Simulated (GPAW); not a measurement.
**NaScSe2: convergence and level of theory in optics**

How far do the settings move the optical read-outs of NaScSe2?

Method: DFT, PBE, plane-wave PAW (GPAW data sets), scalar-relativistic, RPA, optical limit, in GPAW 26.7.0.

## Step 1: The starting structure

It takes space group R-3m (No. 166, trigonal). Conventional cell: a = 3.919 Å, b = 3.919 Å, c = 20.708 Å, α = 90.00°, β = 90.00°, γ = 120.00°. Se has 3 Sc at 2.72 Å and 3 Na at 2.98 Å nearest. Sc has 6 Se at 2.72 Å nearest. Na has 6 Se at 2.98 Å nearest. Farther neighbours and most contacts between anions are not listed.

Coordinates:

```cif
data_structure
_symmetry_space_group_name_H-M 'R-3m:H'
_symmetry_Int_Tables_number 166
_cell_length_a 3.9191
_cell_length_b 3.9191
_cell_length_c 20.7080
_cell_angle_alpha 90.000
_cell_angle_beta 90.000
_cell_angle_gamma 120.000
_cell_volume 275.45
loop_
_atom_site_label
_atom_site_type_symbol
_atom_site_symmetry_multiplicity
_atom_site_Wyckoff_symbol
_atom_site_fract_x
_atom_site_fract_y
_atom_site_fract_z
_atom_site_occupancy
Se1 Se 6 c 0.00000 0.00000 0.76042 1
Sc1 Sc 3 b 0.66667 0.33333 0.83333 1
Na1 Na 3 a 0.00000 0.00000 0.00000 1
```

## Step 2: Ground state

The self-consistent density comes first; it also tells whether there is a gap, which decides the occupations and the need for a Drude term.

This step: DFT, PBE, plane-wave PAW (GPAW data sets), scalar-relativistic, ground state (GPAW 26.7.0).

gs.py

```python
from ase import Atoms
from ase.dft.bandgap import bandgap
from gpaw import GPAW, PW, FermiDirac

atoms = Atoms(['Se', 'Se', 'Sc', 'Na'],
              cell=[[1.959549965388, 1.131346700007, 6.902670000000],
                    [-1.959549965388, 1.131346700007, 6.902670000000],
                    [0.000000000000, -2.262693400014, 6.902670000000]],
              scaled_positions=[[0.760420000000, 0.760420000000, 0.760420000000],
                                [0.239580000000, 0.239580000000, 0.239580000000],
                                [0.500000000000, 0.500000000000, 0.500000000000],
                                [0.000000000000, 0.000000000000, 0.000000000000]],
              pbc=[True, True, True])
atoms.calc = GPAW(mode=PW(500), xc='PBE', kpts={'size': (7, 7, 7), 'gamma': True},
                  occupations=FermiDirac(0.05), maxiter=150, txt='gs.txt')
print('energy (eV)', atoms.get_potential_energy())
print('Fermi level (eV)', atoms.calc.get_fermi_level())
print('valence electrons', atoms.calc.get_number_of_electrons())
print('gap (eV)', bandgap(atoms.calc, output=None)[0])
print('direct gap (eV)', bandgap(atoms.calc, direct=True, output=None)[0])
atoms.calc.write('gs.gpw')
```

Started as:

```bash
OMP_NUM_THREADS=1 python gs.py
```

Numbers of over 12 decimals in the logs are rounded to 6 here.

The log of the run:

```text
__  _  _
 | _ |_)|_||  |
 |__||  | ||/\| - 26.7.0

Versions:
  Python: 3.12.14
  ASE:    3.29.0
  Numpy:  2.5.5
  Scipy:  1.18.1
  Libxc:  7.0.0

Input parameters:
  mode=PW(ecut=500.0),
  kpts=MonkhorstPack(size=(7, 7, 7), gamma=True),
  maxiter=150,
  occupations=Occupations(name='fermi-dirac', width=0.05, fixmagmom=False),
  xc=XC(name='PBE')

Diagonalizing LCAO Hamiltonian
Converting LCAO to pw mode

       Se

[...]
|         20 |         8.206 |     0.000 |
|         21 |         9.055 |     0.000 |

Gap: 1.300 eV
Transition (v -> c):
  (s=0, k=0, n=14, [0.00, 0.00, 0.00]) -> (s=0, k=39, n=15, [0.43, 0.43, -0.14])
Direct/indirect transitions are different
Direct gap: 1.936 eV
Transition at: (s=0, k=0, n=14, [0.00, 0.00, 0.00])

--- standard output ---
energy (eV) -19.337838
Fermi level (eV) 4.885553
valence electrons 30.0
gap (eV) 1.300490
direct gap (eV) 1.936134
[key lines of the parts left out:]
Converged in 10 steps
Free energy:     -19.337838
dipole moment: (-0.000000, -0.000000, -19.324713)  # |e|*Ang
```

Wall time 1.9 min (1 thread of Arm Neoverse V1, shared host); peak memory 0.29 GiB.

This step gave:

- energy: -19.34 eV
- Fermi energy: 4.886 eV
- gap on the k-mesh: 1.300 eV
- direct gap on the mesh: 1.936 eV
- electrons: 30

There is a gap, 1.30 eV on this mesh (points off the mesh can give less), so no carriers' term is needed.

## Step 3: Bands for the response

The response needs many more empty bands than the density does.

This step: DFT, PBE, plane-wave PAW (GPAW data sets), scalar-relativistic, bands at fixed density (GPAW 26.7.0).

nscf.py

```python
from ase.dft.bandgap import bandgap
from gpaw import GPAW, FermiDirac

calc = GPAW('gs.gpw').fixed_density(kpts={'size': (9, 9, 9), 'gamma': True}, nbands=65, convergence={'bands': 59},
                                    occupations=FermiDirac(0.001), txt='nscf.txt')
print('gap (eV)', bandgap(calc, output=None)[0])
print('direct gap (eV)', bandgap(calc, direct=True, output=None)[0])
print('top band over the Fermi level (eV)', min(calc.get_eigenvalues(kpt=k)[58] for k in range(len(calc.get_ibz_k_points()))) - calc.get_fermi_level())
calc.write('full.gpw', mode='all')
```

Started as:

```bash
OMP_NUM_THREADS=1 python nscf.py
```

The log of the run:

```text
Diagonalizing LCAO Hamiltonian
Converting LCAO to pw mode
convergence criteria:
- Maximum integral of absolute [eigenst]ate change: 4e-08 eV^2 / valence electron
maximum number of iterations: 150

SCF iterations
|iter     |      energy | eigst |  dens |
|iter:   1||             | +3.72 |       |
|iter:   2||             | +2.43 |       |
|iter:   3||             | +1.49 |       |
[...]
|iter:  14||             | -6.88 |       |
|iter:  15||             | -7.27 |       |
|iter:  16||             | -7.59c|       |
SCF steps: 16
  __  _  _
 | _ |_)|_||  |
 |__||  | ||/\| - 26.7.0

Versions:
  Python: 3.12.14
  ASE:    3.29.0
  Numpy:  2.5.5
  Scipy:  1.18.1
  Libxc:  7.0.0

Input parameters:
  mode=PW(ecut=500.0),
  convergence={'bands': 59},
  gpts=array([40, 40, 40]),
  kpts=MonkhorstPack(size=(9, 9, 9), gamma=True),
  maxiter=150,
  nbands=65,
  occupations=Occupations(name='fermi-dirac', width=0.001, fixmagmom=False),
  parallel={},
  xc=XC(name='PBE')

--- standard output ---
gap (eV) 1.289471
direct gap (eV) 1.936134
top band over the Fermi level (eV) 27.321271
```

It took 15 min on 1 thread; peak memory 0.5 GiB.

Numbers from this step:

| Item | Value |
| --- | --- |
| gap on the k-mesh | 1.289 eV |

## Step 4: Dielectric function, RPA

Transitions between filled and empty bands, summed over the zone, give the optical response, so mesh, band count and broadening shape it.

The induced potential is part of this response.

This step: DFT, PBE, plane-wave PAW (GPAW data sets), scalar-relativistic, RPA, optical limit (GPAW 26.7.0).

df.py

```python
from gpaw.response.df import DielectricFunction

df = DielectricFunction('full.gpw', frequencies={'type': 'nonlinear', 'domega0': 0.03, 'omega2': 8},
                        ecut=60,
                        eta=0.15,
                        nbands=59,
                        txt='df.txt')
for direction in ['x', 'z']:
    df.get_dielectric_function(xc='RPA', direction=direction, filename=f'df_{direction}.csv')
```

Started as:

```bash
OMP_NUM_THREADS=1 python df.py
```

The log of the run:

```text
Using integrator: PointIntegrator
NonLinearFrequencyDescriptor(from 0.000 to 81.130 eV, 521 points)
Nonperiodic BCs:  [False False False]
Using integrator: PointIntegrator
NonLinearFrequencyDescriptor(from 0.000 to 81.130 eV, 521 points)
Nonperiodic BCs:  [False False False]

Calculating chi0 body with:
    Ground state adapter containing:
    Number of spins: 1
    Number of kpoints: 729
    Number of irreducible kpoints: 85
    Number of completely occupied states: 15
    Number of partially occupied states: 15

    Linear response parametrization:
    q_c: [0.0, 0.0, 0.0]
[...]
Calculating chi0 optical extensions with:
    Ground state adapter containing:
    Number of spins: 1
    Number of kpoints: 729
    Number of irreducible kpoints: 85
    Number of completely occupied states: 15
    Number of partially occupied states: 15

    Linear response parametrization:
    Number of frequency points: 521
    Planewave cutoff: 60.0
    Number of bands: 59
    Number of planewaves: 105
    Broadening (eta): 0.15
Integrating chi0 head and wings.

Symmetries of q_c:
    Direct symmetries (Uq -> q): 12
    Indirect symmetries (TUq -> q): 0
In total 12 allowed symmetries.

85 groups of equivalent kpoints. 88.340192% reduction.

Integral kind: spectral function wings
```

Wall time 2.9 min (1 thread); peak memory 0.59 GiB.

Numbers from this step:

| Item | Value |
| --- | --- |
| electronic dielectric constant ε∞, mean over x, y and z (by symmetry where fewer were run) | 6.463 |
| main peak of Im epsilon, first axis | 2.574 eV |
| centre of weight of the strongest loss peak in the window | 16.48 eV |

Values under the direct gap are tails of Lorentzian lines. Im ε against photon energy; read off at these points:

```
photon energy (eV)  E ∥ x   E ∥ z
               0.0      0       0
               1.0  0.211  0.0519
               2.0   3.14   0.241
               2.6   8.68    1.89
               3.0   5.07    2.26
               4.0   6.82    2.54
               4.3   7.65    3.13
               5.0   6.69    3.15
               6.0   4.10    4.92
               7.0   3.69    5.26
               7.3   4.15    6.74
               7.4   4.08    7.14
               8.0   3.23    3.90
               9.0   2.92    2.12
              10.0   2.24    1.91
              11.0   2.04    1.85
              12.0   1.55    1.81
              13.0   1.13    1.37
              14.0  0.822    1.14
              15.0  0.639   0.892
              16.0  0.627   0.717
              17.0  0.398   0.659
              18.0  0.434   0.584
              19.0  0.356   0.430
              20.0  0.357   0.374
              21.0  0.282   0.308
```

The most distinct maxima of the Im ε (E ∥ x) lie at 2.59, 4.29 and 7.27 eV, the highest at 2.59 eV. 

## Step 5: ALDA kernel

ALDA on top of RPA lets exchange and correlation respond too.

This step: DFT, PBE, plane-wave PAW (GPAW data sets), scalar-relativistic, linear-response TDDFT with the ALDA kernel, optical limit (GPAW 26.7.0).

df.py: that of step 4 with these lines changed.

```diff
@@ -8,2 +8,2 @@
 for direction in ['x', 'z']:
-    df.get_dielectric_function(xc='RPA', direction=direction, filename=f'df_{direction}.csv')
+    df.get_dielectric_function(xc='ALDA', direction=direction, filename=f'df_{direction}.csv')
```

Started as:

```bash
OMP_NUM_THREADS=1 python df.py
```

The log of the run:

```text
Using integrator: PointIntegrator
NonLinearFrequencyDescriptor(from 0.000 to 81.130 eV, 521 points)
Nonperiodic BCs:  [False False False]
Using integrator: PointIntegrator
NonLinearFrequencyDescriptor(from 0.000 to 81.130 eV, 521 points)
Nonperiodic BCs:  [False False False]

Calculating chi0 body with:
    Ground state adapter containing:
    Number of spins: 1
    Number of kpoints: 729
    Number of irreducible kpoints: 85
    Number of completely occupied states: 15
    Number of partially occupied states: 15

    Linear response parametrization:
    q_c: [0.0, 0.0, 0.0]
[...]
Calculating chi0 optical extensions with:
    Ground state adapter containing:
    Number of spins: 1
    Number of kpoints: 729
    Number of irreducible kpoints: 85
    Number of completely occupied states: 15
    Number of partially occupied states: 15

    Linear response parametrization:
    Number of frequency points: 521
    Planewave cutoff: 60.0
    Number of bands: 59
    Number of planewaves: 105
    Broadening (eta): 0.15
Integrating chi0 head and wings.

Symmetries of q_c:
    Direct symmetries (Uq -> q): 12
    Indirect symmetries (TUq -> q): 0
In total 12 allowed symmetries.

85 groups of equivalent kpoints. 88.340192% reduction.

Integral kind: spectral function wings
```

The job ended after 3.1 min (1 thread; peak memory 1.1 GiB).

Read-outs, printed or worked out from the files:

- electronic dielectric constant ε∞, mean over x, y and z (by symmetry where fewer were run): 6.860
- main peak of Im epsilon, first axis: 2.557 eV
- centre of weight of the strongest loss peak in the window: 16.61 eV

The runs together, line E ∥ x. The Im ε, E ∥ x by photon energy; read off at these points:

```
photon energy (eV)  base run  ALDA kernel
              0.00         0            0
              0.50    0.0832       0.0893
              1.00     0.211        0.226
              1.50     0.552        0.592
              2.00      3.14         3.38
              2.50      8.41         9.02
              2.59      8.70         9.17
              3.00      5.07         5.25
              3.50      4.67         4.96
              4.00      6.82         7.86
              4.29      7.66         8.79
              4.50      7.25         8.24
              5.00      6.69         7.37
              5.50      5.39         5.68
              6.00      4.10         4.27
              6.50      3.17         3.53
              7.00      3.69         4.11
              7.27      4.16         4.48
              7.50      3.88         4.03
              8.00      3.23         3.37
              8.50      3.48         3.57
              9.00      2.92         2.97
              9.50      2.24         2.34
             10.00      2.24         2.34
             10.50      2.16         2.27
             11.00      2.04         2.09
             11.50      1.89         1.83
             12.00      1.55         1.48
             12.50      1.36         1.27
             13.00      1.13         1.06
             13.50      1.03        0.950
             14.00     0.822        0.778
             14.50     0.786        0.767
             15.00     0.639        0.614
             15.50     0.548        0.545
             16.00     0.627        0.612
             16.50     0.465        0.434
             17.00     0.398        0.390
             17.50     0.389        0.381
             18.00     0.434        0.418
             18.50     0.356        0.340
             19.00     0.356        0.342
             19.50     0.332        0.321
             20.00     0.357        0.341
             20.50     0.333        0.300
             21.00     0.282        0.256
             21.50     0.252        0.229
```

ε∞ goes from 6.46 to 6.86, the main peak goes from 2.57 to 2.56 eV and the centre of weight of the strongest loss peak goes from 16.5 to 16.6 eV, at about the same cost with the bands' step included (this step alone took 3.1 min, against 2.9 min).

## Step 6: Results

```
electronic dielectric constant ε∞, mean over x, y and z (by symmetry where fewer were run) (RPA) : 6.46
main peak of Im epsilon, first axis                                                              : 2.57 eV
centre of weight of the strongest loss peak in the window, first axis                            : 16.5 eV
```

In words: ε∞ moves in “ALDA kernel” (+6 %). On the mesh the gap is 1.29 eV and the least direct gap 1.94 eV, so on this mesh the band edges lie at different points. In the base spectrum excitons and phonon-assisted transitions are missing; PBE gaps are as a rule too small, which pulls the onset down and ε∞ up. The sum runs over mesh points, so small or evenly spaced maxima can still be ripples of the mesh. In this version of GPAW the matrix elements of the optical limit are incomplete, which can lower ε − 1 by up to a tenth where first-row anions or d states rule, and shift it by more in d metals.

[Machine, clock and banner lines and Python warnings are left out of the logs.]

[Logs are printed without paths, hosts, clocks, repeated set-up lines and the standing remarks that a program may print on its own settings, such as how far it seeks lower states.]

[Hosts, paths, dates, database ids (printed as entryN), source tags and the programs' standing remarks are cut or masked in the printed files.]
